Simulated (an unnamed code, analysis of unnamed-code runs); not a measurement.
## K2TiF6 (P-3m1): V_F, q = 0

One charge state (0) of a vacancy in K2TiF6 (P-3m1), run in a cell of 54 host atoms with 1 F taken out.

Program: the unnamed code. Level of theory: plane-wave PAW DFT, r2SCAN; relaxation and single points of a defect supercell. Results are calculated unless marked as measured.

## 1. Starting point

The cell holds 53 atoms: 12 K, 6 Ti and 35 F. Cell: a = 9.876 Å, b = 9.876 Å, c = 9.207 Å, α = 90.0°, β = 90.0°, γ = 120.0°. It derives from K2TiF6 (space group P-3m1). Nearest the centre at fractional (0.667, 0.491, 0.387): Ti35 at 1.87 Å, F47 at 2.60 Å, F49 at 2.60 Å, F12 at 2.70 Å, F16 at 2.70 Å, K6 at 2.79 Å, K1 at 2.87 Å, K2 at 2.87 Å.

Known beforehand: the electronic dielectric constant, (2.35, 2.35, 2.30), and the static one, (9.48, 9.48, 10.72), from a response run on this crystal (DFPT, PBEsol) at that run's own cell.

The cell's shortest repeat is 9.2 Å.

The run is spin-polarised, with the moment locked to 1 μB.

## 2. Relaxation, r2SCAN

Each atom starts 0.05 Å or so off its site in a random direction: a symmetric start keeps its symmetry, and would miss off-centre moves and Jahn–Teller distortions. Forces are taken at the zone centre alone. The electron count is odd, so at least one spin is unpaired; this run locks the moment at 1 μB.

File q0_M1.relax_smeared/input.yaml:

```yaml
crystal:
  lattice:
    - [8.55307385, 4.93811949, 0.0]
    - [-8.55307385, 4.93811949, 0.0]
    - [0.0, 0.0, 9.20712616]
  atoms:
    - { symbol: K, position: [0.0, 0.66666667, 0.35015226] }
    - { symbol: K, position: [0.33333333, 0.33333333, 0.35015226] }
    - { symbol: K, position: [0.66666667, 0.0, 0.35015226] }
    - { symbol: K, position: [0.0, 0.33333333, 0.14984774] }
    - { symbol: K, position: [0.33333333, 0.0, 0.14984774] }
    - { symbol: K, position: [0.66666667, 0.66666667, 0.14984774] }
    - { symbol: Ti, position: [0.0, 0.0, 0.0] }
    - { symbol: Ti, position: [0.33333333, 0.66666667, 0.0] }
    - { symbol: Ti, position: [0.66666667, 0.33333333, 0.0] }
    - { symbol: F, position: [0.15764019, 0.0, 0.38670694] }
    - { symbol: F, position: [0.49097353, 0.66666667, 0.38670694] }
    - { symbol: F, position: [0.82430686, 0.33333333, 0.38670694] }
    - { symbol: F, position: [0.0, 0.15764019, 0.38670694] }
    - { symbol: F, position: [0.33333333, 0.82430686, 0.38670694] }
    - { symbol: F, position: [0.17569314, 0.50902647, 0.38670694] }
    - { symbol: F, position: [0.50902647, 0.17569314, 0.38670694] }
    - { symbol: F, position: [0.84235981, 0.84235981, 0.38670694] }
    - { symbol: F, position: [0.15764019, 0.15764019, 0.11329306] }
    - { symbol: F, position: [0.49097353, 0.82430686, 0.11329306] }
    - { symbol: F, position: [0.82430686, 0.49097353, 0.11329306] }
    - { symbol: F, position: [0.17569314, 0.66666667, 0.11329306] }
    - { symbol: F, position: [0.50902647, 0.33333333, 0.11329306] }
    - { symbol: F, position: [0.84235981, 0.0, 0.11329306] }
    - { symbol: F, position: [0.0, 0.84235981, 0.11329306] }
    - { symbol: F, position: [0.33333333, 0.50902647, 0.11329306] }
    - { symbol: F, position: [0.66666667, 0.17569314, 0.11329306] }
    - { symbol: K, position: [0.0, 0.66666667, 0.85015226] }
    - { symbol: K, position: [0.33333333, 0.33333333, 0.85015226] }
    - { symbol: K, position: [0.66666667, 0.0, 0.85015226] }
    - { symbol: K, position: [0.0, 0.33333333, 0.64984774] }
    - { symbol: K, position: [0.33333333, 0.0, 0.64984774] }
    - { symbol: K, position: [0.66666667, 0.66666667, 0.64984774] }
    - { symbol: Ti, position: [0.0, 0.0, 0.5] }
    - { symbol: Ti, position: [0.33333333, 0.66666667, 0.5] }
    - { symbol: Ti, position: [0.66666667, 0.33333333, 0.5] }
    - { symbol: F, position: [0.15764019, 0.0, 0.88670694] }
    - { symbol: F, position: [0.49097353, 0.66666667, 0.88670694] }
    - { symbol: F, position: [0.82430686, 0.33333333, 0.88670694] }
    - { symbol: F, position: [0.0, 0.15764019, 0.88670694] }
    - { symbol: F, position: [0.33333333, 0.82430686, 0.88670694] }
    - { symbol: F, position: [0.66666667, 0.49097353, 0.88670694] }
    - { symbol: F, position: [0.17569314, 0.50902647, 0.88670694] }
    - { symbol: F, position: [0.50902647, 0.17569314, 0.88670694] }
    - { symbol: F, position: [0.84235981, 0.84235981, 0.88670694] }
    - { symbol: F, position: [0.15764019, 0.15764019, 0.61329306] }
    - { symbol: F, position: [0.49097353, 0.82430686, 0.61329306] }
    - { symbol: F, position: [0.82430686, 0.49097353, 0.61329306] }
    - { symbol: F, position: [0.17569314, 0.66666667, 0.61329306] }
    - { symbol: F, position: [0.50902647, 0.33333333, 0.61329306] }
    - { symbol: F, position: [0.84235981, 0.0, 0.61329306] }
    - { symbol: F, position: [0.0, 0.84235981, 0.61329306] }
    - { symbol: F, position: [0.33333333, 0.50902647, 0.61329306] }
    - { symbol: F, position: [0.66666667, 0.17569314, 0.61329306] }
  host:
    repeats: [1, 1, 2]
    atoms:
      - { symbol: K, position: [0.0, 0.66666667, 0.70030452] }
      - { symbol: K, position: [0.33333333, 0.33333333, 0.70030452] }
      # ... 25 more atoms of the perfect host
basis:
  ecutwfc: 500
  xc_grid: 2
hamiltonian:
  xc: r2scan
  pseudopotentials: { kind: paw, paw: { folder: soft_1 } }
kpoints:
  mp_grid: { grid: [1, 1, 1] }
magnetization:
  spin_polarized: true
  initial_magnetization: 1
  spin_locking: { lock_magnetization: hard }
scf:
  occupations: { method: fermi_dirac, width: 0.01 }
  max_iter: 60
output:
  forces: true
  charged_corrections:
    epsilon: [2.35, 2.35, 2.3]
    static_epsilon: [9.48, 9.48, 10.72]
    defect_position: [0.666667, 0.490974, 0.386707]
relax:
  f_tol: 0.01
  max_steps: 80
  random_displacement: { amplitude: 0.05, seed: 7630 }
checkpoint:
  write: "../q0_M1.relax_smeared.run"
  compress: false
  write_wavefunctions: true
  write_every: 100000
```

On the command line:

```
> dft run input.yaml --threads 4 --pin off --max-ram 11304MiB --backend cpu --events-out ev --progress --plain --runs-dir out
```

Numbers of over 12 decimals in the logs are rounded to 6 here.

Output:

```text
[... repeated set-up lines and file paths are left out, and long positions are rounded to six places ...]
Warning: This run holds its total moment fixed (magnetization.spin_locking.lock_magnetization: hard) and mixes its density by anderson or broyden (scf.mixing.algorithm, typed or taken by auto). [...]
Engine: dft, aarch64-unknown-linux-gnu
Pseudopotentials: kind: paw
Pseudopotential: K, paw, valence charge 9, recommended cutoff 500 eV (meta_gga), soft_1/K.paw
Pseudopotential: Ti, paw, valence charge 12, recommended cutoff 500 eV (meta_gga), soft_1/Ti.paw
Pseudopotential: F, paw, valence charge 7, recommended cutoff 500 eV (meta_gga), soft_1/F.paw
Functional definition: r2SCAN
  parameter k0 = 0.174
  parameter k1 = 0.065
  parameter a1 = 4.9479
  exchange = r2scan_x(k0 = k0, k1 = k1, a1 = a1)
  correlation = r2scan_c
Crystal: 53 atoms, lattice volume = 777.746 Å³
Basis set: ecut = 500 eV, 19761 PW (Γ), exchange–correlation on 150×150×144 points (8 copies of the dense FFT grid, shifted against one another)
Bands: 266, of which v1, the nominal top of the filled ones, is band 213 counted from 1 (212 counted from 0)
Symmetry: 1 space group operations
k-points: 1
Non-local potential: K, projectors of the file, l = 0: 3, l = 1: 2, l = 2: 2
Non-local potential: Ti, projectors of the file, l = 0: 3, l = 1: 2, l = 2: 3, l = 3: 1
Non-local potential: F, projectors of the file, l = 0: 2, l = 1: 2, l = 2: 1
PAW form: soft (Blöchl's): semilocal exchange-correlation on the pseudo side does not see the compensation charge
PAW frozen core: K, regenerated for the run's functional (the file was generated under x = pbe(κ = 0.804, μ = 0.219515), c = pbe(β = 0.066725))
PAW frozen core: Ti, regenerated for the run's functional (the file was generated under x = pbe(κ = 0.804, μ = 0.219515), c = pbe(β = 0.066725))
PAW frozen core: F, regenerated for the run's functional (the file was generated under x = pbe(κ = 0.804, μ = 0.219515), c = pbe(β = 0.066725))
PAW one-centre angular grid: K, 302 points (default); XC on 160 Gauss nodes
PAW one-centre angular grid: Ti, 590 points (default); XC on 160 Gauss nodes
PAW one-centre angular grid: F, 302 points (default); XC on 160 Gauss nodes
Initial density: superposition of atomic densities (chi_scale 0.1, normalization cell, long waves kept (reshape's long-wave potential 0.26 eV rms))
Starting moments: Σ|m| = 1 μB on 53 of 53 sites
Initial wavefunctions: pseudopotential atomic-orbital guess
Functional: x = r2scan, c = r2scan; τ floored in thin density (d = 2e-4 eV/Å³)
SCF iter   1: F=—  HF=-61972.928620 eV  |F-HF|=—  |Δ(HF+E_count)|=         —  Δρ=5.64e-2 (↑5.64e-2 ↓5.47e-2)  dr2=9.34e1  dr2_τ=4.94e-1  dr2_m=1.12e-1  M=1.000 μB ∫|m|=1.053 μB  β_m=1.00  ethr=3.10e-3  ⟨swp⟩=6.0  Hψ=1988  notcnv=0  defer=44
preconditioner: auto → Resta (q_TF=auto, 2.467 Å⁻¹)  ε∞=4.9  [insulator: Δε(μ)=0.246 eV  Ē_g=11.287 eV  σ=0.010 eV  W_gap=1.00  n_scr=198 (ndim 8)  ℏωp=22.4 eV  f_vac=0.006  D(μ)=0.00/eV (n_scr^D=0)  ε∞_Penn≈4.9]
spin=Collinear: Resta preconditioning applied to the charge; magnetization (m = ρ↑ − ρ↓) channel mixes plain (no charge-response kernel on spin).
SCF iter   2: F=—  HF=-61948.819834 eV  |F-HF|=—  |Δ(HF+E_count)|=    2.41e1  Δρ=2.53e-2 (↑2.53e-2 ↓2.49e-2)  dr2=2.84e1  dr2_τ=2.88e-1  dr2_m=6.61e-3  M=1.000 μB ∫|m|=1.088 μB  β_m=1.00  ethr=3.10e-3  ⟨swp⟩=3.0  Hψ=1051  notcnv=0  defer=97  κ⁻¹=1.0e0(r=1)
SCF iter   3: F=—  HF=-61950.606267 eV  |F-HF|=—  |Δ(HF+E_count)|=    1.79e0  Δρ=1.26e-2 (↑1.25e-2 ↓1.26e-2)  dr2=7.96e0  dr2_τ=5.68e-2  dr2_m=2.74e-3  M=1.000 μB ∫|m|=1.080 μB  β_m=1.00  ethr=3.10e-3  ⟨swp⟩=3.0  Hψ=967  notcnv=0  defer=97  κ⁻¹=3.3e-2(r=2)
SCF iter   4: F=—  HF=-61958.657838 eV  |F-HF|=—  |Δ(HF+E_count)|=    8.05e0  Δρ=7.07e-3 (↑7.07e-3 ↓6.98e-3)  dr2=2.76e0  dr2_τ=1.40e-2  dr2_m=3.80e-3  M=1.000 μB ∫|m|=1.048 μB  β_m=1.00  ethr=1.87e-3  ⟨swp⟩=3.5  Hψ=968  notcnv=0  defer=70  κ⁻¹=1.4e-2(r=3)
SCF iter   5: F=—  HF=-61960.148896 eV  |F-HF|=—  |Δ(HF+E_count)|=    1.49e0  Δρ=4.84e-3 (↑4.84e-3 ↓4.44e-3)  dr2=6.81e-1  dr2_τ=1.02e-2  dr2_m=7.28e-3  M=1.000 μB ∫|m|=1.050 μB  β_m=1.00  ethr=6.49e-4  ⟨swp⟩=3.0  Hψ=982  notcnv=0  defer=70  κ⁻¹=2.5e-3(r=4)
SCF iter   6: F=—  HF=-61960.122923 eV  |F-HF|=—  |Δ(HF+E_count)|=   2.60e-2  Δρ=3.76e-3 (↑3.76e-3 ↓2.62e-3)  dr2=3.85e-1  dr2_τ=3.84e-3  dr2_m=7.44e-3  M=1.000 μB ∫|m|=1.065 μB  β_m=1.00  ethr=1.60e-4  ⟨swp⟩=3.0  Hψ=989  notcnv=0  defer=70  κ⁻¹=5.0e-4(r=5)
SCF iter   7: F=—  HF=-61960.436199 eV  |F-HF|=—  |Δ(HF+E_count)|=         —  Δρ=6.68e-3 (↑6.68e-3 ↓2.46e-3)  dr2=5.46e-1  dr2_τ=6.86e-3  dr2_m=6.34e-2  M=1.000 μB ∫|m|=1.090 μB  β_m=1.00  ethr=9.06e-5  ⟨swp⟩=2.5  Hψ=1068  notcnv=0  defer=70  κ⁻¹=5.0e-4(r=5)
SCF iter   8: F=—  HF=-61960.191147 eV  |F-HF|=—  |Δ(HF+E_count)|=   2.45e-1  Δρ=1.88e-3 (↑1.88e-3 ↓1.43e-3)  dr2=1.31e-1  dr2_τ=1.07e-3  dr2_m=2.23e-3  M=1.000 μB ∫|m|=1.095 μB  β_m=1.00  ethr=1.18e-5  ⟨swp⟩=4.5  Hψ=1415  notcnv=0  defer=70  κ⁻¹=5.0e-4(r=5)
SCF iter   9: F=—  HF=-61960.204253 eV  |F-HF|=—  |Δ(HF+E_count)|=   1.31e-2  Δρ=1.47e-3 (↑1.47e-3 ↓1.10e-3)  dr2=9.63e-2  dr2_τ=4.99e-4  dr2_m=8.47e-4  M=1.000 μB ∫|m|=1.095 μB  β_m=1.00  ethr=1.18e-5  ⟨swp⟩=3.0  Hψ=991  notcnv=0  defer=70  κ⁻¹=1.5e-4(r=6)
SCF iter  10: F=—  HF=-61960.207916 eV  |F-HF|=—  |Δ(HF+E_count)|=   3.66e-3  Δρ=8.97e-4 (↑8.97e-4 ↓8.85e-4)  dr2=2.70e-2  dr2_τ=2.97e-4  dr2_m=2.21e-3  M=1.000 μB ∫|m|=1.096 μB  β_m=1.00  ethr=1.18e-5  ⟨swp⟩=3.5  Hψ=1032  notcnv=0  defer=70  κ⁻¹=7.4e-5(r=7)
SCF iter  11: F=—  HF=-61960.218822 eV  |F-HF|=—  |Δ(HF+E_count)|=   1.09e-2  Δρ=1.46e-3 (↑1.46e-3 ↓4.81e-4)  dr2=3.58e-2  dr2_τ=4.31e-4  dr2_m=3.35e-3  M=1.000 μB ∫|m|=1.099 μB  β_m=1.00  ethr=6.34e-6  ⟨swp⟩=3.0  Hψ=991  notcnv=0  defer=70  κ⁻¹=2.8e-5(r=8)
SCF iter  12: F=—  HF=-61960.219628 eV  |F-HF|=—  |Δ(HF+E_count)|=   8.07e-4  Δρ=1.23e-3 (↑1.23e-3 ↓4.71e-4)  dr2=3.01e-2  dr2_τ=2.97e-4  dr2_m=2.10e-3  M=1.000 μB ∫|m|=1.099 μB  β_m=1.00  ethr=6.34e-6  ⟨swp⟩=2.0  Hψ=562  notcnv=0  defer=70  κ⁻¹=9.6e-6(r=8)
SCF iter  13: F=—  HF=-61960.223432 eV  |F-HF|=—  |Δ(HF+E_count)|=   3.80e-3  Δρ=5.15e-4 (↑5.15e-4 ↓3.29e-4)  dr2=6.96e-3  dr2_τ=4.13e-5  dr2_m=1.84e-4  M=1.000 μB ∫|m|=1.103 μB  β_m=1.00  ethr=6.34e-6  ⟨swp⟩=3.0  Hψ=991  notcnv=0  defer=70  κ⁻¹=2.0e-5(r=8)
SCF iter  14: F=—  HF=-61960.225026 eV  |F-HF|=—  |Δ(HF+E_count)|=   1.59e-3  Δρ=3.15e-4 (↑3.15e-4 ↓2.02e-4)  dr2=1.40e-3  dr2_τ=1.83e-5  dr2_m=7.09e-5  M=1.000 μB ∫|m|=1.105 μB  β_m=1.00  ethr=1.64e-6  ⟨swp⟩=2.5  Hψ=1023  notcnv=0  defer=74  κ⁻¹=2.3e-5(r=8)
[...]
SCF iter   9: F=—  HF=-61961.398334 eV  |F-HF|=—  |Δ(HF+E_count)|=   1.76e-7  Δρ=3.37e-6 (↑3.37e-6 ↓1.85e-6)  dr2=1.03e-7  dr2_τ=1.72e-9  dr2_m=9.54e-9  M=1.000 μB ∫|m|=1.112 μB  β_m=1.00  ethr=5.00e-11  ⟨swp⟩=2.0  Hψ=901  notcnv=0  defer=73  κ⁻¹=1.9e-6(r=8)
SCF iter  10: F=—  HF=-61961.398334 eV  |F-HF|=—  |Δ(HF+E_count)|=   1.06e-7  Δρ=2.32e-6 (↑2.32e-6 ↓1.35e-6)  dr2=6.13e-8  dr2_τ=9.16e-10  dr2_m=4.38e-9  M=1.000 μB ∫|m|=1.112 μB  β_m=1.00  ethr=2.43e-11  ⟨swp⟩=2.0  Hψ=905  notcnv=0  defer=73  κ⁻¹=1.9e-5(r=8)
SCF iter  11: F=—  HF=-61961.398334 eV  |F-HF|=—  |Δ(HF+E_count)|=   2.44e-8  Δρ=1.48e-6 (↑1.48e-6 ↓1.07e-6)  dr2=2.36e-8  dr2_τ=3.53e-10  dr2_m=5.51e-10  M=1.000 μB ∫|m|=1.112 μB  β_m=1.00  ethr=1.44e-11  ⟨swp⟩=2.0  Hψ=949  notcnv=0  defer=73  κ⁻¹=1.4e-5(r=8)
SCF iter  12: F=—  HF=-61961.398334 eV  |F-HF|=—  |Δ(HF+E_count)|=   2.21e-8  Δρ=8.71e-7 (↑8.71e-7 ↓6.01e-7)  dr2=1.04e-8  dr2_τ=1.04e-10  dr2_m=3.56e-10  M=1.000 μB ∫|m|=1.112 μB  β_m=1.00  ethr=5.55e-12  ⟨swp⟩=2.0  Hψ=953  notcnv=0  defer=73  κ⁻¹=2.9e-4(r=8)
SCF iter  13: F=—  HF=-61961.398334 eV  |F-HF|=—  |Δ(HF+E_count)|=   4.82e-9  Δρ=5.20e-7 (↑5.20e-7 ↓4.20e-7)  dr2=4.24e-9  dr2_τ=4.77e-11  dr2_m=4.78e-11  M=1.000 μB ∫|m|=1.112 μB  β_m=1.00  ethr=2.44e-12  ⟨swp⟩=2.0  Hψ=905  notcnv=0  defer=73  κ⁻¹=2.1e-4(r=8)
SCF iter  14: F=—  HF=-61961.398334 eV  |F-HF|=—  |Δ(HF+E_count)|=   1.86e-9  Δρ=3.09e-7 (↑3.09e-7 ↓2.42e-7)  dr2=1.13e-9  dr2_τ=2.71e-11  dr2_m=3.39e-11  M=1.000 μB ∫|m|=1.112 μB  β_m=1.00  ethr=1.00e-12  ⟨swp⟩=2.0  Hψ=949  notcnv=0  defer=73  κ⁻¹=1.4e-4(r=8)
SCF iter  15: F=—  HF=-61961.398334 eV  |F-HF|=—  |Δ(HF+E_count)|=  4.66e-10  Δρ=2.15e-7 (↑2.15e-7 ↓1.31e-7)  dr2=4.97e-10  dr2_τ=1.19e-11  dr2_m=3.35e-11  M=1.000 μB ∫|m|=1.112 μB  β_m=1.00  ethr=1.00e-12  ⟨swp⟩=2.0  Hψ=894  notcnv=0  defer=73  κ⁻¹=1.0e-4(r=8)
SCF iter  16: F=—  HF=-61961.398334 eV  |F-HF|=—  |Δ(HF+E_count)|=  2.47e-10  Δρ=1.80e-7 (↑1.80e-7 ↓9.79e-8)  dr2=3.53e-10  dr2_τ=7.64e-12  dr2_m=2.59e-11  M=1.000 μB ∫|m|=1.112 μB  β_m=1.00  ethr=1.00e-12  ⟨swp⟩=1.0  Hψ=532  notcnv=0  defer=73  κ⁻¹=1.7e-4(r=8)
SCF iter  17: F=—  HF=-61961.398334 eV  |F-HF|=—  |Δ(HF+E_count)|=  2.55e-10  Δρ=1.27e-7 (↑1.27e-7 ↓7.82e-8)  dr2=1.83e-10  dr2_τ=4.23e-12  dr2_m=1.22e-11  M=1.000 μB ∫|m|=1.112 μB  β_m=1.00  ethr=1.00e-12  ⟨swp⟩=2.0  Hψ=534  notcnv=0  defer=73  κ⁻¹=1.0e-4(r=8)
SCF iter  18: F=-61961.398334 eV  HF=-61961.398334 eV  |F-HF|=7.86e-10  |Δ(HF+E_count)|=  1.96e-10  Δρ=2.56e-7 (↑2.56e-7 ↓4.30e-8)  dr2=1.02e-9  dr2_τ=1.23e-11  dr2_m=9.54e-11  M=1.000 μB ∫|m|=1.112 μB  ethr=1.00e-12  ⟨swp⟩=1.0  Hψ=1267  notcnv=0
SCF 12 converged in 18 iterations: F = -61961.398334 eV  dr2 = 1.02e-9
relax step  12: F+E_penalty+E_count = -61961.39833371 eV  Δ(F+E_penalty+E_count) = -4.886e-5 eV  max|allowed force component| = 7.323e-3 eV/Å  Δτ_max = 0.0105 Å  (18 SCF iters, accepted)
NSCF: frozen V_eff on 1 k-points
the band table was solved once a step of the walk had ended and its energy, with any forces and stress, was formed, with the checks that follow a solve (2053 applications of the Hamiltonian). They found nothing against the state; [...]
iter 1 solved again at ethr=1.00e-12 eV; its pass at ethr=3.10e-3 eV (dr2=4.97e-11 eV) is discarded
SCF iter   1: F=—  HF=-61961.398334 eV  |F-HF|=—  |Δ(HF+E_count)|=         —  Δρ=4.63e-8 (↑4.63e-8 ↓3.76e-8)  dr2=2.88e-11  dr2_τ=6.63e-13  dr2_m=8.55e-13  M=1.000 μB ∫|m|=1.112 μB  β_m=1.00  ethr=1.00e-12  ⟨swp⟩=2.0  Hψ=1873  notcnv=0
SCF iter   2: F=-61961.398334 eV  HF=-61961.398334 eV  |F-HF|=8.88e-10  |Δ(HF+E_count)|=  3.64e-11  Δρ=2.57e-7 (↑2.57e-7 ↓3.53e-8)  dr2=1.08e-9  dr2_τ=1.24e-11  dr2_m=9.97e-11  M=1.000 μB ∫|m|=1.112 μB  ethr=1.00e-12  ⟨swp⟩=1.0  Hψ=1072  notcnv=0
SCF 13 converged in 2 iterations: F = -61961.398334 eV  dr2 = 1.08e-9
NSCF: frozen V_eff on 1 k-points
the band table was solved once a step of the walk had ended and its energy, with any forces and stress, was formed, with the checks that follow a solve (1636 applications of the Hamiltonian). They found nothing against the state; [...]
SCF converged after 2 iterations
Stability not checked: this state was not tested for a lower state beside it, because the mixer in use, unlike msr1, does not test its closes by its own steps (another_mixer; see scf.mixing.algorithm and scf.lower_state_search)
Magnetization: 1.0000 μB (213.0000 up, 212.0000 down)
Absolute magnetization: 1.1054 μB (∫|ρ↑−ρ↓|, with the PAW one-centre terms)
Spin contamination: 0.0035 ħ² per cell (⟨S²⟩ above its minimum at these occupations)
Per-site moments (μB) at R_I (Å): [(5.7188862184329236e-5, 1.124899), (-2.1369536752831545e-5, 1.077974), (0.000106713, 1.126082), [... 50 left out ...]
Free energy (F): -61961.398334 eV
Harris-Foulkes:  -61961.398334 eV  (|F-HF|=8.88e-10)
Internal energy: -61961.391181 eV  (E = F + TS)
E sigma→0 (E₀):  -61961.394757 eV
Entropy (-TS):   -0.007153 eV (-0.135 meV/atom)
Fermi energy:    6.518242 (↑ 6.518242, ↓ 3.920383) eV
--- Per-component energies (eV) ---
  E_band       = -4373.592595
  E_kinetic    = 11699.938394
  E_local      = -36587.850847  (includes V_loc(G=0)·N_el)
  E_nonlocal   = 3514.764085
  E_hartree    = 13846.786366
  E_xc         = -4976.049368
  E_vxc        = -7163.189493  (∫ρ·V_xc dr)
  E_paw        = -23001.034927  (= ΣΔE_a)
  E_vpaw       = -4021.904770  (= ΣTr[D̂ρ^β])
  E_aug_tail   = 0.009886  (compensation charges beyond the density's cutoff)
  E_vtau       = 491.067618  (kinetic-family band-sum trace: ∫τ·v_τ [+ j·A + Jᵃ·Aᵃ] dr)
  E_ewald      = -26452.981099
  E_core_change = -4.973671  (= ΣΔE_core)
  E_smearing   = -0.007153  (= −TS)
  E_closure    = 0.000000  (closes the sum)
  Σ components = -61961.398334   (vs F -61961.398334, Δ=0.00e0)
--- Forces (eV/Å), atoms counted from 1 ---
  atom   1  K      0.00045867     0.00009720     0.00048180
  atom   2  K     -0.00052422    -0.00049066    -0.00019345
  [... 3 atoms left out ...]
  atom   6  K     -0.00038876    -0.00034648     0.00021970
  [... 5 atoms left out ...]
  atom  12  F      0.00211194     0.00022434    -0.00073392
  [... 3 atoms left out ...]
  atom  16  F     -0.00019939     0.00159285     0.00068238
  [... 3 atoms left out ...]
  atom  20  F     -0.00083885    -0.00002844     0.00017900
  [... 1 atom left out ...]
  atom  22  F     -0.00049474     0.00030404    -0.00061739
  [... 12 atoms left out ...]
  atom  35  Ti    -0.00726368     0.00033591    -0.00065328
  [... 11 atoms left out ...]
  atom  47  F      0.00016985    -0.00361163    -0.00068189
  [... 1 atom left out ...]
  atom  49  F      0.00403759     0.00144518    -0.00052826
  [... 4 atoms left out ...]
  max |Σ_I F_I| component: 2.81e-3 eV/Å
--- Band table (eV) ---
  k-point 0 ↑: bands = ["-56.1591", "-56.1467", "-56.1410", "-56.1395", [... 258 left out ...] "13.4646", "13.4964", "13.5632", "13.5724"]
  k-point 0 ↓: bands = ["-56.0915", "-56.0908", "-56.0680", "-56.0636", [... 258 left out ...] "13.4697", "13.4990", "13.5706", "13.5769"]
--- Relaxed structure (12 steps of the walk, 12 accepted, 0 SCFs on fresh bases) ---
  F+E_penalty+E_count = -61961.39833371 eV   max|allowed force component| = 7.323e-3 eV/Å
  atoms:
    - { symbol: K, position: [0.010510, 0.668448, 0.353585] }
    - { symbol: K, position: [0.317658, 0.324142, 0.344556] }
    [... 3 atoms left out ...]
    - { symbol: K, position: [0.664229, 0.672921, 0.138905] }
    [... 5 atoms left out ...]
    - { symbol: F, position: [0.820521, 0.330759, 0.372950] }
    [... 3 atoms left out ...]
    - { symbol: F, position: [0.499911, 0.150797, 0.403709] }
    [... 3 atoms left out ...]
    - { symbol: F, position: [0.812410, 0.494466, 0.122784] }
    [... 1 atom left out ...]
    - { symbol: F, position: [0.505360, 0.334828, 0.120813] }
    [... 12 atoms left out ...]
    - { symbol: Ti, position: [0.673288, 0.318609, 0.505862] }
    [... 11 atoms left out ...]
    - { symbol: F, position: [0.838428, 0.500869, 0.600335] }
    [... 1 atom left out ...]
    - { symbol: F, position: [0.548952, 0.408701, 0.526990] }
    [... 4 atoms left out ...]
```

Wall time 9.8 min (4 threads of Arm Neoverse V1, shared host); peak memory 2.1 GiB; 38 min of CPU time.

(Continued in part 2 of 2.)

[Logs are printed without paths, hosts, clocks, repeated set-up lines and the standing remarks that a program may print on its own settings, such as how far it seeks lower states.]

[Hosts, paths, dates, database ids (printed as entryN), source tags and the programs' standing remarks are cut or masked in the printed files.]

[A defect's name tells the site on which it was built; relaxed atoms can leave that site.]

[For some hosts the program warned that the k-mesh of the response run may be too coarse for force constants and the static dielectric constant; such warnings are not shown here.]
